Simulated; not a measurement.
**Charge state −1 of F_i (void) in CdS (F-43m)**

Wanted: the geometry of F_i (void) at charge −1 in CdS (F-43m), and the states that it brings. We take a cell of 54 host atoms with 1 F put in.

Calculated with an electronic-structure code; plane-wave PAW DFT, r2SCAN; relaxation and single points of a defect supercell at fixed charge in a uniform background.

**1. The starting structure**

The cell holds 55 atoms: 27 Cd, 27 S and 1 F. Its edges and angles: a = 12.471 Å, b = 12.471 Å, c = 12.471 Å, α = 60.0°, β = 60.0°, γ = 60.0°. It derives from CdS (space group F-43m). Nearest the centre at fractional (0.083, 0.750, 0.750): F55 at 0.00 Å, Cd17 at 2.55 Å, Cd13 at 2.55 Å, Cd5 at 2.55 Å, Cd35 at 2.55 Å, S52 at 2.94 Å, S48 at 2.94 Å, S54 at 2.94 Å. The cell carries charge −1.

Coordinates:

```xyz
55
Lattice="0.0000 8.8180 8.8180 8.8180 0.0000 8.8180 8.8180 8.8180 0.0000" Properties=species:S:1:pos:R:3 pbc="T T T"
Cd    0.0000    0.0000    0.0000
S     4.4090    4.4090    4.4090
Cd    2.9393    2.9393    0.0000
S     7.3484    7.3484    4.4090
Cd    5.8787    5.8787    0.0000
S    10.2877   10.2877    4.4090
Cd    2.9393    0.0000    2.9393
S     7.3484    4.4090    7.3484
Cd    5.8787    2.9393    2.9393
S    10.2877    7.3484    7.3484
Cd    8.8180    5.8787    2.9393
S    13.2270   10.2877    7.3484
Cd    5.8787    0.0000    5.8787
S    10.2877    4.4090   10.2877
Cd    8.8180    2.9393    5.8787
S    13.2270    7.3484   10.2877
Cd   11.7574    5.8787    5.8787
S    16.1664   10.2877   10.2877
Cd    0.0000    2.9393    2.9393
S     4.4090    7.3484    7.3484
Cd    2.9393    5.8787    2.9393
S     7.3484   10.2877    7.3484
Cd    5.8787    8.8180    2.9393
S    10.2877   13.2270    7.3484
Cd    2.9393    2.9393    5.8787
S     7.3484    7.3484   10.2877
Cd    5.8787    5.8787    5.8787
S    10.2877   10.2877   10.2877
Cd    8.8180    8.8180    5.8787
S    13.2270   13.2270   10.2877
Cd    5.8787    2.9393    8.8180
S    10.2877    7.3484   13.2270
Cd    8.8180    5.8787    8.8180
S    13.2270   10.2877   13.2270
Cd   11.7574    8.8180    8.8180
S    16.1664   13.2270   13.2270
Cd    0.0000    5.8787    5.8787
S     4.4090   10.2877   10.2877
Cd    2.9393    8.8180    5.8787
S     7.3484   13.2270   10.2877
Cd    5.8787   11.7574    5.8787
S    10.2877   16.1664   10.2877
Cd    2.9393    5.8787    8.8180
S     7.3484   10.2877   13.2270
Cd    5.8787    8.8180    8.8180
S    10.2877   13.2270   13.2270
Cd    8.8180   11.7574    8.8180
S    13.2270   16.1664   13.2270
Cd    5.8787    5.8787   11.7574
S    10.2877   10.2877   16.1664
Cd    8.8180    8.8180   11.7574
S    13.2270   13.2270   16.1664
Cd   11.7574   11.7574   11.7574
S    16.1664   16.1664   16.1664
F    13.2270    7.3484    7.3484
```

Screening for the image-charge correction: ε∞ = 6.49, ε0 = 10.34, computed on the host (DFPT, PBEsol, on the r2SCAN cell), and a cell off the functional's own equilibrium shifts the ionic part.

The cell's shortest repeat is 12.5 Å.

**2. Relaxation, r2SCAN**

Random displacements of about 0.05 Å break the site symmetry at the start, so that the relaxation can reach a distorted minimum if there is one. Forces are taken at one point at (¼, ¼, ¼). The cell holds 1 electron more than the neutral one, with a uniform background that keeps it neutral on the whole.

The input, qm1.relax/input.yaml:

```yaml
crystal:
  lattice:
    - [0.0, 2.93934313, 2.93934313]
    - [2.93934313, 0.0, 2.93934313]
    - [2.93934313, 2.93934313, 0.0]
  atoms:
    - { symbol: Cd, position: [0.0, 0.0, 0.0] }
    - { symbol: S, position: [0.75, 0.75, 0.75] }
  supercell: [3, 3, 3]
  defects: [{ interstitial: { symbol: F, position: [0.083333, 0.75, 0.75] } }]
total_charge: -1
basis:
  ecutwfc: 500
  xc_grid: 2
hamiltonian:
  xc: r2scan
  pseudopotentials: { kind: paw, paw: { folder: soft_1 } }
kpoints:
  mp_grid: { grid: [1, 1, 1], shift: [0.25, 0.25, 0.25] }
scf:
  occupations: { method: fixed }
  max_iter: 100
output:
  forces: true
  charged_corrections: { epsilon: 6.49, static_epsilon: 10.34 }
relax:
  f_tol: 0.02
  max_steps: 80
  random_displacement: { amplitude: 0.05, seed: 6582 }
checkpoint:
  write: "../qm1.relax.run"
  compress: false
  write_wavefunctions: true
  write_every: 100000
```

Launch:

```sh
$ dft run input.yaml --threads 4 --pin off --max-ram 15073MiB --backend cpu --events-out ev --progress --plain --runs-dir out
```

Numbers of over 12 decimals in the logs are rounded to 6 here.

What it wrote:

```text
[... repeated set-up lines and file paths are left out, and long positions are rounded to six places ...]
Engine: dft, aarch64-unknown-linux-gnu
Pseudopotentials: kind: paw
Pseudopotential: Cd, paw, valence charge 20, recommended cutoff 500 eV (meta_gga), soft_1/Cd.paw
Pseudopotential: S, paw, valence charge 6, recommended cutoff 500 eV (meta_gga), soft_1/S.paw
Pseudopotential: F, paw, valence charge 7, recommended cutoff 500 eV (meta_gga), soft_1/F.paw
Functional definition: r2SCAN
  parameter k0 = 0.174
  parameter k1 = 0.065
  parameter a1 = 4.9479
  exchange = r2scan_x(k0 = k0, k1 = k1, a1 = a1)
  correlation = r2scan_c
Crystal: 55 atoms, lattice volume = 1371.338 Å³
Basis set: ecut = 500 eV, 34717 PW (Γ), exchange–correlation on 192×192×192 points (8 copies of the dense FFT grid, shifted against one another)
Bands: 426, of which v1, the nominal top of the filled ones, is band 355 counted from 1 (354 counted from 0)
Symmetry: 1 space group operations
k-points: 1
Non-local potential: Cd, projectors of the file, l = 0: 3, l = 1: 2, l = 2: 2, l = 3: 1
Non-local potential: S, projectors of the file, l = 0: 2, l = 1: 2, l = 2: 1
Non-local potential: F, projectors of the file, l = 0: 2, l = 1: 2, l = 2: 1
PAW form: soft (Blöchl's): semilocal exchange-correlation on the pseudo side does not see the compensation charge
PAW frozen core: Cd, regenerated for the run's functional (the file was generated under x = pbe(κ = 0.804, μ = 0.219515), c = pbe(β = 0.066725))
PAW frozen core: S, regenerated for the run's functional (the file was generated under x = pbe(κ = 0.804, μ = 0.219515), c = pbe(β = 0.066725))
PAW frozen core: F, regenerated for the run's functional (the file was generated under x = pbe(κ = 0.804, μ = 0.219515), c = pbe(β = 0.066725))
PAW one-centre angular grid: Cd, 590 points (default); XC on 160 Gauss nodes
PAW one-centre angular grid: S, 302 points (default); XC on 160 Gauss nodes
PAW one-centre angular grid: F, 302 points (default); XC on 160 Gauss nodes
Initial density: superposition of atomic densities (chi_scale 0.1, normalization cell, long waves kept (reshape's long-wave potential 0.67 eV rms))
Initial wavefunctions: pseudopotential atomic-orbital guess
Functional: x = r2scan, c = r2scan; τ floored in thin density (d = 2e-4 eV/Å³)
SCF iter   1: F=—  HF=-248585.911561 eV  |F-HF|=—  |Δ(HF+E_count)|=         —  Δρ=1.28e-1  dr2=4.44e2  dr2_τ=7.70e0  ethr=3.10e-3  ⟨swp⟩=5.0  Hψ=1236  notcnv=0  defer=66
preconditioner: auto → Resta (q_TF=auto, 2.445 Å⁻¹)  ε∞=4.3  [insulator: Δε(μ)=0.035 eV  Ē_g=12.309 eV  n_scr=330 (ndim 8)  ℏωp=22.3 eV  f_vac=0.080  ε∞_Penn≈4.3]
SCF iter   2: F=—  HF=-248566.630214 eV  |F-HF|=—  |Δ(HF+E_count)|=    1.93e1  Δρ=8.76e-2  dr2=7.28e1  dr2_τ=9.74e0  ethr=3.10e-3  ⟨swp⟩=4.0  Hψ=1711  notcnv=0  defer=68
SCF iter   3: F=—  HF=-248548.034962 eV  |F-HF|=—  |Δ(HF+E_count)|=    1.86e1  Δρ=4.14e-2  dr2=2.12e1  dr2_τ=7.26e-1  ethr=3.10e-3  ⟨swp⟩=4.0  Hψ=989  notcnv=0  defer=67
SCF iter   4: F=—  HF=-248542.317595 eV  |F-HF|=—  |Δ(HF+E_count)|=    5.72e0  Δρ=7.83e-3  dr2=7.28e-1  dr2_τ=3.02e-2  ethr=2.98e-3  ⟨swp⟩=3.0  Hψ=797  notcnv=0  defer=66
SCF iter   5: F=—  HF=-248542.577081 eV  |F-HF|=—  |Δ(HF+E_count)|=   2.59e-1  Δρ=8.79e-3  dr2=9.65e-1  dr2_τ=4.23e-2  ethr=1.02e-4  ⟨swp⟩=3.0  Hψ=726  notcnv=0  defer=69
SCF iter   6: F=—  HF=-248542.320651 eV  |F-HF|=—  |Δ(HF+E_count)|=   2.56e-1  Δρ=7.30e-4  dr2=2.03e-2  dr2_τ=4.47e-4  ethr=1.02e-4  ⟨swp⟩=2.0  Hψ=723  notcnv=0  defer=69
SCF iter   7: F=—  HF=-248542.319668 eV  |F-HF|=—  |Δ(HF+E_count)|=   9.84e-4  Δρ=2.69e-4  dr2=2.46e-3  dr2_τ=5.99e-5  ethr=2.85e-6  ⟨swp⟩=3.0  Hψ=614  notcnv=0  defer=69
SCF iter   8: F=—  HF=-248542.318664 eV  |F-HF|=—  |Δ(HF+E_count)|=   1.00e-3  Δρ=1.78e-4  dr2=9.90e-4  dr2_τ=2.47e-5  ethr=3.46e-7  ⟨swp⟩=2.0  Hψ=694  notcnv=0  defer=69
SCF iter   9: F=—  HF=-248542.318462 eV  |F-HF|=—  |Δ(HF+E_count)|=   2.02e-4  Δρ=7.22e-5  dr2=1.95e-4  dr2_τ=3.44e-6  ethr=1.39e-7  ⟨swp⟩=2.0  Hψ=611  notcnv=0  defer=69
SCF iter  10: F=-248542.318410 eV  HF=-248542.318410 eV  |F-HF|=5.34e-8  |Δ(HF+E_count)|=   5.22e-5  Δρ=1.18e-5  dr2=2.78e-6  dr2_τ=1.93e-7  ethr=1.41e-9  ⟨swp⟩=4.0  Hψ=1654  notcnv=0
SCF 1 converged in 10 iterations: F = -248542.318410 eV  dr2 = 2.78e-6
  greatest PAW one-centre occupation: 1.002 electrons in one spin orbital (limit 2), on the Cd atom at site 2 (counted from 0), in its partial waves of l = 0
relax step   1: F+E_penalty+E_count = -248542.31841012 eV  Δ(F+E_penalty+E_count) = +0.000e0 eV  max|allowed force component| = 1.223e0 eV/Å  Δτ_max = 0.0000 Å  (10 SCF iters, dr2 threshold 1.00e-5 eV, accepted)
[... the SCF cycles and remarks between the steps are left out from here to the last step ...]
relax step   2: F+E_penalty+E_count = -248543.25732539 eV  Δ(F+E_penalty+E_count) = -9.389e-1 eV  max|allowed force component| = 5.949e-1 eV/Å  Δτ_max = 0.1949 Å  (6 SCF iters, dr2 threshold 9.35e-5 eV, accepted)
relax step   3: F+E_penalty+E_count = -248543.36322206 eV  Δ(F+E_penalty+E_count) = -1.059e-1 eV  max|allowed force component| = 3.931e-2 eV/Å  Δτ_max = 0.0660 Å  (6 SCF iters, dr2 threshold 2.21e-5 eV, accepted)
relax step   4: F+E_penalty+E_count = -248543.36258324 eV  Δ(F+E_penalty+E_count) = +6.388e-4 eV  max|allowed force component| = 4.655e-2 eV/Å  Δτ_max = 0.0210 Å  (8 SCF iters, rejected (line search))
SCF iter   1: F=—  HF=-248543.275249 eV  |F-HF|=—  |Δ(HF+E_count)|=         —  Δρ=7.95e-4  dr2=5.83e-3  dr2_τ=1.64e-1  ethr=6.61e-6  ⟨swp⟩=5.0  Hψ=1050  notcnv=0  defer=69
SCF iter   2: F=—  HF=-248543.365315 eV  |F-HF|=—  |Δ(HF+E_count)|=   9.01e-2  Δρ=3.40e-4  dr2=9.92e-4  dr2_τ=1.36e-4  ethr=8.21e-7  ⟨swp⟩=3.0  Hψ=907  notcnv=0  defer=69
SCF iter   3: F=—  HF=-248543.365425 eV  |F-HF|=—  |Δ(HF+E_count)|=   1.10e-4  Δρ=1.90e-4  dr2=3.67e-4  dr2_τ=2.97e-5  ethr=1.40e-7  ⟨swp⟩=2.0  Hψ=672  notcnv=0  defer=69
SCF iter   4: F=—  HF=-248543.365415 eV  |F-HF|=—  |Δ(HF+E_count)|=   9.96e-6  Δρ=2.97e-5  dr2=1.71e-5  dr2_τ=5.90e-7  ethr=5.17e-8  ⟨swp⟩=2.0  Hψ=715  notcnv=0  defer=62
SCF iter   5: F=—  HF=-248543.364604 eV  |F-HF|=—  |Δ(HF+E_count)|=   8.12e-4  Δρ=1.44e-5  dr2=2.67e-6  dr2_τ=1.19e-7  ethr=2.41e-9  ⟨swp⟩=2.0  Hψ=611  notcnv=0  defer=62
SCF iter   6: F=—  HF=-248543.364604 eV  |F-HF|=—  |Δ(HF+E_count)|=   1.88e-7  Δρ=9.95e-6  dr2=9.22e-7  dr2_τ=6.07e-8  ethr=3.76e-10  ⟨swp⟩=3.0  Hψ=614  notcnv=0  defer=62
SCF iter   7: F=-248543.364604 eV  HF=-248543.364604 eV  |F-HF|=3.09e-9  |Δ(HF+E_count)|=   1.44e-7  Δρ=1.66e-6  dr2=4.55e-8  dr2_τ=1.83e-9  ethr=1.41e-11  ⟨swp⟩=3.0  Hψ=1503  notcnv=0
SCF 5 converged in 7 iterations: F = -248543.364604 eV  dr2 = 4.55e-8
relax step   5: F+E_penalty+E_count = -248543.36460376 eV  Δ(F+E_penalty+E_count) = -1.382e-3 eV  max|allowed force component| = 1.266e-2 eV/Å  Δτ_max = 0.0105 Å  (7 SCF iters, accepted)
NSCF: frozen V_eff on 1 k-points
the band table was solved once a step of the walk had ended and its energy, with any forces and stress, was formed, with the checks that follow a solve (1729 applications of the Hamiltonian). They found nothing against the state; [...]
iter 1 solved again at ethr=6.52e-12 eV; its pass at ethr=3.10e-3 eV (dr2=4.63e-8 eV) is discarded
SCF iter   1: F=—  HF=-248543.364604 eV  |F-HF|=—  |Δ(HF+E_count)|=         —  Δρ=1.66e-6  dr2=4.56e-8  dr2_τ=1.83e-9  ethr=6.52e-12  ⟨swp⟩=1.0  Hψ=1182  notcnv=0
SCF iter   2: F=-248543.364604 eV  HF=-248543.364604 eV  |F-HF|=5.91e-9  |Δ(HF+E_count)|=   5.70e-9  Δρ=8.86e-7  dr2=1.75e-8  dr2_τ=3.87e-10  ethr=6.42e-12  ⟨swp⟩=4.0  Hψ=1035  notcnv=0
SCF 6 converged in 2 iterations: F = -248543.364604 eV  dr2 = 1.75e-8
NSCF: frozen V_eff on 1 k-points
the band table was solved once a step of the walk had ended and its energy, with any forces and stress, was formed, with the checks that follow a solve (1198 applications of the Hamiltonian). They found nothing against the state; [...]
SCF converged after 2 iterations
Free energy (F): -248543.364604 eV
Harris-Foulkes:  -248543.364604 eV  (|F-HF|=5.91e-9)
Internal energy: -248543.364604 eV  (E = F + TS)
E sigma→0 (E₀):  -248543.364604 eV
Fermi energy:    6.359002 eV
--- Per-component energies (eV) ---
  E_band       = -14567.997090
  E_kinetic    = 14954.687498
  E_local      = -111039.276219  (includes V_loc(G=0)·N_el)
  E_nonlocal   = 4299.370334
  E_hartree    = 50534.096418
  E_xc         = -6362.518064
  E_vxc        = -8374.302236  (∫ρ·V_xc dr)
  E_paw        = -128162.467249  (= ΣΔE_a)
  E_vpaw       = -15999.830936  (= ΣTr[D̂ρ^β])
  E_aug_tail   = 0.000608  (compensation charges beyond the density's cutoff)
  E_vtau       = 523.160173  (kinetic-family band-sum trace: ∫τ·v_τ [+ j·A + Jᵃ·Aᵃ] dr)
  E_ewald      = -72749.014190
  E_core_change = -18.243741  (= ΣΔE_core)
  E_smearing   = -0.000000  (= −TS)
  E_closure    = 0.000000  (closes the sum)
  E_deformation_potential = -12.549161  (in the stress; not in F)
  Σ components = -248543.364604   (vs F -248543.364604, Δ=0.00e0)
--- Forces (eV/Å), atoms counted from 1 ---
  atom   1  Cd     0.00357043     0.00283978     0.00189282
  atom   2  S     -0.00330961    -0.00473183    -0.00578610
  [... 2 atoms left out ...]
  atom   5  Cd    -0.00115577     0.00384314    -0.00058270
  [... 4 atoms left out ...]
  atom  10  S     -0.00527180    -0.00921494    -0.00101103
  [... 1 atom left out ...]
  atom  12  S      0.00327828    -0.00005204     0.00318819
  atom  13  Cd    -0.00409376     0.00601745     0.00037468
  [... 3 atoms left out ...]
  atom  17  Cd     0.00191015     0.01076830     0.00461843
  [... 17 atoms left out ...]
  atom  35  Cd     0.00239689     0.00295121    -0.00333435
  [... 12 atoms left out ...]
  atom  48  S      0.00093112    -0.00781016    -0.00805159
  [... 3 atoms left out ...]
  atom  52  S     -0.00149859    -0.00976621    -0.00318466
  [... 1 atom left out ...]
  atom  54  S      0.00221254    -0.00638850     0.00054802
  atom  55  F      0.01012598     0.01248338    -0.00749621
  max |Σ_I F_I| component: 3.96e-3 eV/Å
--- Charged-cell corrections in eV (Makov–Payne, q = -1.000 e, ε = 10.340) ---
  F (periodic)     = -248543.364604  (uncorrected; the corrections below are reported, never added to it)
  E_corr1          = +0.181020  (monopole, q²α_M/2εL)
  F Makov-Payne    = -248543.183584  (F + E_corr1; no measured alignment; for a localised charge, not one spread in a band: unchecked)
  no potential alignment in this run, which stands beside a crystal: run the host's input off dft write-host-input, and read the two finished runs by dft place-levels (neither reads a slab, a wire or a sheet, whose cell leaves a vacuum)
--- Band table (eV) ---
  k-point 0: bands = ["-97.7691", "-97.7689", "-97.7688", "-97.7688", [... 418 left out ...] "14.0318", "14.0654", "14.1387", "14.1404"]
--- Relaxed structure (5 steps of the walk, 4 accepted, 0 SCFs on fresh bases) ---
  F+E_penalty+E_count = -248543.36460376 eV   max|allowed force component| = 1.266e-2 eV/Å
  atoms:
    - { symbol: Cd, position: [-6.699144836853481e-5, 0.000427, 0.000594] }
    - { symbol: S, position: [0.249255, 0.250154, 0.250385] }
    [... 2 atoms left out ...]
    - { symbol: Cd, position: [0.005924, -0.018106, 0.671979] }
    [... 4 atoms left out ...]
    - { symbol: S, position: [0.257794, 0.575857, 0.576507] }
    [... 1 atom left out ...]
    - { symbol: S, position: [0.256821, 0.575943, 0.922896] }
    - { symbol: Cd, position: [0.005830, 0.671833, -0.017977] }
    [... 3 atoms left out ...]
    - { symbol: Cd, position: [0.006417, 0.672347, 0.672266] }
    [... 17 atoms left out ...]
    - { symbol: Cd, position: [0.316363, 0.671509, 0.671842] }
    [... 12 atoms left out ...]
    - { symbol: S, position: [0.910464, 0.576117, 0.923593] }
    [... 3 atoms left out ...]
    - { symbol: S, position: [0.910316, 0.923559, 0.576337] }
    [... 1 atom left out ...]
    - { symbol: S, position: [0.910272, 0.922609, 0.923001] }
    - { symbol: F, position: [0.083642, 0.749439, 0.749019] }
```

Elapsed: 5.2 min, on 4 threads of Arm Neoverse V1, shared host; peak memory 4.6 GiB.

The steps of the relaxation:

```
step  energy less that of the first step (eV)  largest force component (eV/Å)
   1                                   0.0000                          1.2233
   2                                  -0.9389                          0.5949
   3                                  -1.0448                          0.0393
   4                                  -1.0442                          0.0465
   5                                  -1.0462                          0.0127
```

Relaxation step 4 was tried and not accepted.

The atoms that moved most (Å, from the sites as typed, ahead of the random displacement, the mean shift of all atoms taken out):

```
atom      dx      dy      dz  length
Cd17   0.108   0.106   0.109   0.187
Cd13  -0.105  -0.107   0.099   0.179
 Cd5  -0.105   0.100  -0.105   0.179
Cd35   0.097  -0.103  -0.105   0.176
 S10  -0.118   0.009   0.005   0.118
 S52   0.007  -0.117   0.007   0.118
 S48   0.006   0.007  -0.116   0.117
 S54   0.117   0.000  -0.002   0.117
```

The largest force component ends at 0.0127 eV/Å, within the tolerance of 0.02 eV/Å. The energy fell by 1.05 eV, counted from the randomly displaced start.

Neighbours of F55 at the end:

```
atom  distance (Å)
Cd17         2.353
 Cd5         2.367
Cd35         2.370
Cd13         2.372
 S52         3.051
 S10         3.052
 S16         3.054
 S48         3.056
 S12         3.060
 S54         3.061
```

(Continued in part 2 of 2.)

[Logs are printed without paths, hosts, clocks, repeated set-up lines and the standing remarks that a program may print on its own settings, such as how far it seeks lower states.]

[Hosts, paths, dates, database ids (printed as entryN), source tags and the programs' standing remarks are cut or masked in the printed files.]

[A defect's name tells the site on which it was built; relaxed atoms can leave that site.]

[For some hosts the program warned that the k-mesh of the response run may be too coarse for force constants and the static dielectric constant; such warnings are not shown here.]
